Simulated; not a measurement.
# Polarisability and absorbance of two-dimensional Na2H2Pt (model structure), part 2 of 2

Aim: how much light one layer of Na2H2Pt (model structure) absorbs, and at which energies. The cell was made here by substitution or stacking, whether or not such a phase is known.

DFT, PBE, plane-wave PAW, default files, scalar-relativistic, independent-particle optical response without local fields.

So far: Set-up; Relaxation.

**3. Ground state and bands**

The self-consistent density comes first; it also tells whether there is a gap, which decides the occupations and the need for a Drude term.

This step: DFT, PBE, plane-wave PAW, default files, scalar-relativistic, ground state.

The cell differs from the one that the last finished run ended in (c 31.400 → 18.360 Å).

File input.yaml:

```yaml
crystal:
  lattice:
    - [3.6670992971, 0.0, 0.0]
    - [3.6670992971, 3.5089250683, 0.0]
    - [0.0, 0.0, 18.36]
  atoms:
    - { symbol: Pt, position: [0.0, 0.0, 0.5] }
    - { symbol: Na, position: [0.0, 0.5, 0.418448642] }
    - { symbol: Na, position: [0.0, 0.5, 0.581551358] }
    - { symbol: H, position: [0.0, 0.0, 0.4085562307] }
    - { symbol: H, position: [0.0, 0.0, 0.5914437693] }
kpoints:
  mp_grid: { grid: [10, 10, 1] }
  band_path:
    path:
      - [0.0, 0.0, 0.0]
      - [0.0, 0.5, 0.0]
      - [-0.5, 0.0, 0.0]
      - [-0.5, -0.5, 0.0]
      - [0.0, 0.0, 0.0]
      - [-0.5, 0.0, 0.0]
    npoints: 12
scf:
  occupations: { method: fermi_dirac, width: 0.05 }
  n_extra_bands: 9
hamiltonian:
  xc: pbe
  pseudopotentials: { kind: paw }
output:
  forces: true
  stress: true
  populations: true
  write_bands: true
```

Run with:

```sh
> dft run input.yaml --threads 4 --pin off --max-ram 8192MiB --backend cpu --events-out ev --progress --plain --runs-dir out
```

Numbers of over 12 decimals in the logs are rounded to 6 here.

Output:

```text
[...]
Crystal: 5 atoms, lattice volume = 236.249 Å³
Basis set: ecut = 420 eV, 4631 PW (Γ), exchange–correlation on 50×72×250 points (8 copies of the dense FFT grid, shifted against one another)
Bands: 28, of which v1, the nominal top of the filled ones, is band 19 counted from 1 (18 counted from 0)
Symmetry: 8 space group operations
[...]
k-points: 36 of 100
[...]
SCF iter   1: F=—  HF=-15528.886408 eV  |F-HF|=—  |Δ(HF+E_count)|=         —  Δρ=3.23e-3  dr2=5.88e-2  ethr=1.77e-3  ⟨swp⟩=6.6  Hψ=4662  notcnv=0  defer=28
[...]
SCF iter   7: F=-15528.870849 eV  HF=-15528.870849 eV  |F-HF|=2.70e-8  |Δ(HF+E_count)|=   2.43e-7  Δρ=1.88e-6  dr2=4.83e-9  ethr=2.63e-10  ⟨swp⟩=10.6  Hψ=4764  notcnv=0
SCF 1 converged in 7 iterations: F = -15528.870849 eV  dr2 = 4.83e-9
[...]
NSCF: frozen V_eff on 61 k-points
SCF converged after 7 iterations
Free energy (F): -15528.870849 eV
[...]
Internal energy: -15528.865253 eV  (E = F + TS)
E sigma→0 (E₀):  -15528.868051 eV
Entropy (-TS):   -0.005596 eV (-1.119 meV/atom)
Fermi energy:    0.806346 eV
[...]
--- Forces (eV/Å), atoms counted from 1 ---
  atom   1  Pt     0.00000000     0.00000000     0.00000000
  atom   2  Na     0.00000000     0.00000000     0.00308581
  atom   3  Na     0.00000000     0.00000000    -0.00308581
  atom   4  H      0.00000000     0.00000000     0.00303111
  atom   5  H      0.00000000     0.00000000    -0.00303111
  max |Σ_I F_I| component: 0.00e0 eV/Å
--- Stress (GPa, compression-positive) ---
       -0.018621       0.000000       0.000000
        0.000000       0.000162       0.000000
        0.000000       0.000000      -0.013200
  P = ⅓ Tr σ = -0.0106 GPa (-0.106 kbar)
--- Band table (eV; the first three rows and the last of 36) ---
  k-point 0: bands = [... 15 lower, -1.6394, -1.0534, -0.9346, -0.3550, 1.3858, 2.1672, 2.8585, 4.2066, ... 5 higher]
  k-point 1: bands = [... 15 lower, -1.5829, -1.0493, -0.9997, -0.4159, 1.4924, 2.2741, 2.9762, 4.3086, ... 5 higher]
  k-point 2: bands = [... 15 lower, -1.3997, -1.1759, -1.0384, -0.5680, 1.8138, 2.5826, 3.3302, 4.5943, ... 5 higher]
  k-point 35: bands = [... 15 lower, -1.8396, -0.9146, -0.7462, 0.3190, 0.4948, 3.5006, 3.8088, 4.1191, ... 5 higher]
--- Löwdin populations: 5 sites ---
  site symbol       q [e]
     0     Pt     18.3201
     1     Na      8.4141
     2     Na      8.4141
     3      H      1.3508
     4      H      1.3508
  spilling = 0.003952 (of n_electrons = 38.000000)
```

The job ended after 4 s (4 threads of Intel Xeon Platinum 8488C (Sapphire Rapids), shared host; peak memory 0.72 GiB; 14 s of CPU time).

Read-outs, printed or worked out from the files:

| Quantity | Value |
| --- | --- |
| free energy | -15528.8708 eV |
| Fermi energy | 0.8063 eV |
| electrons | 38 |
| symmetry operations | 8 |
| gap on the path | 0 eV |

There are states at the Fermi level within the smearing, so the occupations stay smeared and the carriers get a Drude term.

Electronic bands along the path, in eV, zero at the Fermi level; # counts the bands kept:

| point | #4 | #5 | #6 | #7 | #8 | #9 | #10 | #11 |
| --- | --- | --- | --- | --- | --- | --- | --- | --- |
| Γ | -2.45 | -1.86 | -1.74 | -1.16 | 0.58 | 1.36 | 2.05 | 3.40 |
| halfway | -2.10 | -2.05 | -1.84 | -1.46 | 1.25 | 2.00 | 2.79 | 3.55 |
| X | -2.67 | -1.82 | -1.73 | -0.14 | -0.10 | 2.98 | 3.22 | 3.58 |
| halfway | -2.23 | -2.04 | -1.92 | -0.09 | 0.82 | 3.60 | 3.82 | 4.26 |
| S | -2.46 | -2.38 | -0.64 | 0.40 | 1.79 | 1.83 | 5.16 | 5.28 |
| halfway | -2.18 | -2.01 | -1.97 | -0.43 | 0.74 | 3.37 | 3.65 | 4.06 |
| Y | -2.65 | -1.72 | -1.55 | -0.49 | -0.31 | 2.69 | 3.00 | 3.31 |
| halfway | -2.17 | -2.10 | -1.73 | -1.36 | 1.18 | 1.92 | 2.72 | 3.00 |
| Γ | -2.45 | -1.86 | -1.74 | -1.16 | 0.58 | 1.36 | 2.05 | 3.40 |
| halfway | -2.13 | -2.04 | -1.81 | -1.70 | 1.86 | 2.54 | 3.47 | 3.69 |
| S | -2.46 | -2.38 | -0.64 | 0.40 | 1.79 | 1.83 | 5.16 | 5.28 |

**4. Spectrum**

With the density converged, the vertical transitions are summed over the zone.

This step: DFT, PBE, plane-wave PAW, default files, scalar-relativistic, independent-particle optical response without local fields.

input.yaml, the sections that differ from step 3:

```yaml
kpoints:
  mp_grid: { grid: [14, 14, 1] }
scf:
  occupations: { method: fermi_dirac, width: 0.05 }
output:
  optics:
    e_range: [0, 12]
    de: 0.05
    sigma: 0.15
    drude_damping: 0.05
    nscf_kmesh: { grid: [20, 20, 1] }
    bands: { spectra_wanted_up_to: 12 }
# crystal, hamiltonian: as in step 3
```

Output:

```text
[...]
Crystal: 5 atoms, lattice volume = 236.249 Å³
Basis set: ecut = 420 eV, 4631 PW (Γ)
Bands: 24, of which v1, the nominal top of the filled ones, is band 19 counted from 1 (18 counted from 0)
Symmetry: 8 space group operations
[...]
k-points: 64 of 196
[...]
SCF iter   1: F=—  HF=-15528.891489 eV  |F-HF|=—  |Δ(HF+E_count)|=         —  Δρ=3.20e-3  dr2=5.91e-2  ethr=1.77e-3  ⟨swp⟩=6.3  Hψ=6823  notcnv=0
[...]
SCF iter  10: F=-15528.875629 eV  HF=-15528.875629 eV  |F-HF|=7.28e-12  |Δ(HF+E_count)|=  5.46e-12  Δρ=1.01e-8  dr2=1.97e-13  ethr=1.00e-12  ⟨swp⟩=4.5  Hψ=3525  notcnv=0
the search or the solves at the SCF's close seem to have found levels that the self-consistency loop had missed (the run counts 2). By its estimate they hold under 1e-12 electrons; where the run keeps them, the occupations were computed again with them
SCF 1 converged in 10 iterations: F = -15528.875629 eV  dr2 = 1.97e-13
[...]
WARN: output.optics: on 4 of the rows wanted, those up to 12.000 eV, the energy-loss function is not bounded in the bands left out, and is left empty along some axis. In full: what the bands over the 68 summed would add to eps1, eps2 and the energy-loss function is held between a lower and an upper bound (8 Lanczos steps). eps1, eps2 and their loss function (loss_summed_bands) are given on every row as the summed ban [...]
SCF converged after 10 iterations
Free energy (F): -15528.875629 eV
[...]
Internal energy: -15528.871479 eV  (E = F + TS)
E sigma→0 (E₀):  -15528.873554 eV
Entropy (-TS):   -0.004150 eV (-0.830 meV/atom)
Fermi energy:    0.844807 eV
[...]
--- Band table (eV; the first three rows and the last of 64) ---
  k-point 0: bands = [... 15 lower, -1.6356, -1.0563, -0.9224, -0.3507, 1.3861, 2.1681, 2.8309, 4.2026, ... 1 higher]
  k-point 1: bands = [... 15 lower, -1.6065, -1.0542, -0.9561, -0.3824, 1.4404, 2.2228, 2.8911, 4.2550, ... 1 higher]
  k-point 2: bands = [... 15 lower, -1.5162, -1.0518, -1.0482, -0.4690, 1.6039, 2.3840, 3.0716, 4.4076, ... 1 higher]
  k-point 63: bands = [... 15 lower, -1.8427, -0.9022, -0.7423, 0.3106, 0.4915, 3.5012, 3.8093, 4.1190, ... 1 higher]
```

It took 61 s on 4 threads; peak memory 3 GiB.

Numbers from this step:

| Item | Value |
| --- | --- |
| strongest absorbance peak | 9.191 eV |
| peak absorbance | 7.837 % |
| bands summed | 68 |
| spectra valid up to | 17.71 eV |
| program's estimate of the k-sum error in Im epsilon | 0.03 % |
| electrons in the f-sum | 13.75 |

The absorbance of the free sheet has structure finer than the step of the table below, so its rows give means over 0.25 eV, whole bins alone (the curve runs from 0.3 to 12 eV). Peaks (eV: height): E ∥ x 1.750: 7.54, 2.500: 3.64, 6.100: 5.56, 7.900: 6.98, 9.200: 7.83, 10.000: 6.64, 10.550: 6.55; E ∥ y 6.250: 5.27, 8.000: 7.69, 9.100: 5.88, 10.500: 7.21, 10.950: 7.04.

The absorbance of the free sheet by photon energy; means over each step:

| photon energy (eV) | E ∥ x (%) | E ∥ y (%) |
| --- | --- | --- |
| 0.50 | 2.01 | 6.21 |
| 0.75 | 4.30 | 5.62 |
| 1.00 | 5.19 | 5.34 |
| 1.25 | 4.70 | 5.44 |
| 1.50 | 5.26 | 5.23 |
| 1.75 | 7.05 | 3.71 |
| 2.00 | 4.63 | 2.75 |
| 2.25 | 3.01 | 2.16 |
| 2.50 | 3.49 | 2.07 |
| 2.75 | 3.16 | 2.23 |
| 3.00 | 2.43 | 1.90 |
| 3.25 | 2.07 | 1.64 |
| 3.50 | 1.97 | 1.99 |
| 3.75 | 1.76 | 1.72 |
| 4.00 | 1.62 | 1.52 |
| 4.25 | 1.51 | 1.38 |
| 4.50 | 1.59 | 1.46 |
| 4.75 | 1.50 | 1.31 |
| 5.00 | 1.63 | 1.44 |
| 5.25 | 1.64 | 1.50 |
| 5.50 | 1.51 | 1.43 |
| 5.75 | 1.78 | 1.46 |
| 6.00 | 4.50 | 2.77 |
| 6.25 | 4.63 | 4.93 |
| 6.50 | 3.81 | 3.84 |
| 6.75 | 3.58 | 3.50 |
| 7.00 | 3.14 | 3.21 |
| 7.25 | 3.04 | 2.92 |
| 7.50 | 4.17 | 3.23 |
| 7.75 | 6.35 | 5.27 |
| 8.00 | 6.70 | 7.36 |
| 8.25 | 4.85 | 5.05 |
| 8.50 | 3.28 | 2.94 |
| 8.75 | 4.08 | 3.72 |
| 9.00 | 5.92 | 5.35 |
| 9.25 | 7.02 | 5.20 |
| 9.50 | 4.80 | 4.59 |
| 9.75 | 5.65 | 5.58 |
| 10.00 | 6.45 | 6.33 |
| 10.25 | 5.83 | 6.62 |
| 10.50 | 6.42 | 7.04 |
| 10.75 | 5.65 | 6.29 |
| 11.00 | 4.97 | 6.68 |
| 11.25 | 4.75 | 4.80 |
| 11.50 | 4.37 | 4.09 |
| 11.75 | 3.91 | 3.78 |

The Im polarisability per area has structure finer than the step of the table below, so its rows give means over 0.5 eV, whole bins alone (the curve runs from 0.3 to 12 eV). Peaks (eV: height): E ∥ x 0.80: 9.79, 1.75: 7.33; E ∥ y 3.50: 0.947, 6.20: 1.40, 7.95: 1.64, 9.10: 1.08, 10.50: 1.16, 10.95: 1.09.

The Im polarisability per area by photon energy; means over each step:

| photon energy (eV) | E ∥ x (Å) | E ∥ y (Å) |
| --- | --- | --- |
| 1.0 | 8.43 | 9.18 |
| 1.5 | 6.13 | 5.66 |
| 2.0 | 4.15 | 2.29 |
| 2.5 | 2.16 | 1.35 |
| 3.0 | 1.35 | 1.03 |
| 3.5 | 0.894 | 0.856 |
| 4.0 | 0.646 | 0.605 |
| 4.5 | 0.549 | 0.501 |
| 5.0 | 0.512 | 0.451 |
| 5.5 | 0.446 | 0.417 |
| 6.0 | 1.10 | 0.810 |
| 6.5 | 0.976 | 1.02 |
| 7.0 | 0.740 | 0.745 |
| 7.5 | 0.950 | 0.745 |
| 8.0 | 1.35 | 1.41 |
| 8.5 | 0.694 | 0.641 |
| 9.0 | 1.11 | 0.940 |
| 9.5 | 0.934 | 0.838 |
| 10.0 | 1.03 | 1.05 |
| 10.5 | 0.987 | 1.09 |
| 11.0 | 0.754 | 0.945 |
| 11.5 | 0.622 | 0.585 |

Table of Re polarisability per area by photon energy:

| photon energy (eV) | E ∥ x (Å) | E ∥ y (Å) |
| --- | --- | --- |
| 0.50 | -6.93 | -19.5 |
| 0.75 | -0.632 | -10.1 |
| 1.00 | -2.08 | -6.75 |
| 1.25 | -1.76 | -4.92 |
| 1.50 | -0.440 | -5.40 |
| 1.75 | -2.18 | -4.73 |
| 2.00 | -3.87 | -3.60 |
| 2.25 | -2.30 | -2.63 |
| 2.50 | -1.62 | -1.88 |
| 2.75 | -1.75 | -1.48 |
| 3.00 | -1.50 | -1.42 |
| 3.25 | -1.11 | -0.927 |
| 3.50 | -0.851 | -0.783 |
| 3.75 | -0.692 | -0.738 |
| 4.00 | -0.504 | -0.567 |
| 4.25 | -0.312 | -0.372 |
| 4.50 | -0.178 | -0.253 |
| 4.75 | -0.0563 | -0.137 |
| 5.00 | 0.0825 | 0.0248 |
| 5.25 | 0.150 | 0.0923 |
| 5.50 | 0.309 | 0.207 |
| 5.75 | 0.673 | 0.438 |
| 6.00 | 0.892 | 0.869 |
| 6.25 | 0.0356 | 0.309 |
| 6.50 | 0.0817 | 0.0254 |
| 6.75 | 0.0698 | 0.0827 |
| 7.00 | 0.129 | 0.0913 |
| 7.25 | 0.329 | 0.213 |
| 7.50 | 0.635 | 0.465 |
| 7.75 | 0.440 | 0.698 |
| 8.00 | -0.105 | 0.0207 |
| 8.25 | -0.428 | -0.517 |
| 8.50 | -0.0495 | -0.135 |
| 8.75 | 0.242 | 0.224 |
| 9.00 | 0.351 | 0.211 |
| 9.25 | -0.278 | -0.134 |
| 9.50 | -0.172 | 0.0853 |
| 9.75 | 0.00102 | 0.112 |
| 10.00 | -0.193 | 8.8e-4 |
| 10.25 | -0.244 | -0.0959 |
| 10.50 | -0.304 | -0.253 |
| 10.75 | -0.518 | -0.370 |
| 11.00 | -0.428 | -0.526 |
| 11.25 | -0.439 | -0.621 |
| 11.50 | -0.452 | -0.510 |
| 11.75 | -0.406 | -0.423 |
| 12.00 | -0.362 | -0.383 |

**5. What came out**

| Quantity | Value |
| --- | --- |
| gap on the path | 0 eV |
| strongest absorbance peak | 9.19 eV |
| peak absorbance | 7.84 % |

At this level (PBE, independent particles) the Na2H2Pt sheet is metallic or nearly so and absorbs 2.9 % of green light at normal incidence (E ∥ x). In the base run the highest peak of the absorbance, the carriers’ rise at the lowest energies apart, is 7.8 % of normally incident light, at 9.19 eV (E ∥ x, up to 12 eV). The carriers' damping of 0.05 eV is typed, not computed; it shapes the response at the lowest energies. Spin-orbit coupling is left out although heavy atoms are present. In the base run the cell is 18.4 Å high, and the in-plane polarisability is (ε − 1) times that height over 4π; a run in another cell uses its own height. The Fermi-Dirac width of 0.05 eV acts as an electron temperature of 580 K in the carriers' term.

[Logs are printed without paths, hosts, clocks, repeated set-up lines and the standing remarks that a program may print on its own settings, such as how far it seeks lower states.]

[Hosts, paths, dates, database ids (printed as entryN), source tags and the programs' standing remarks are cut or masked in the printed files.]
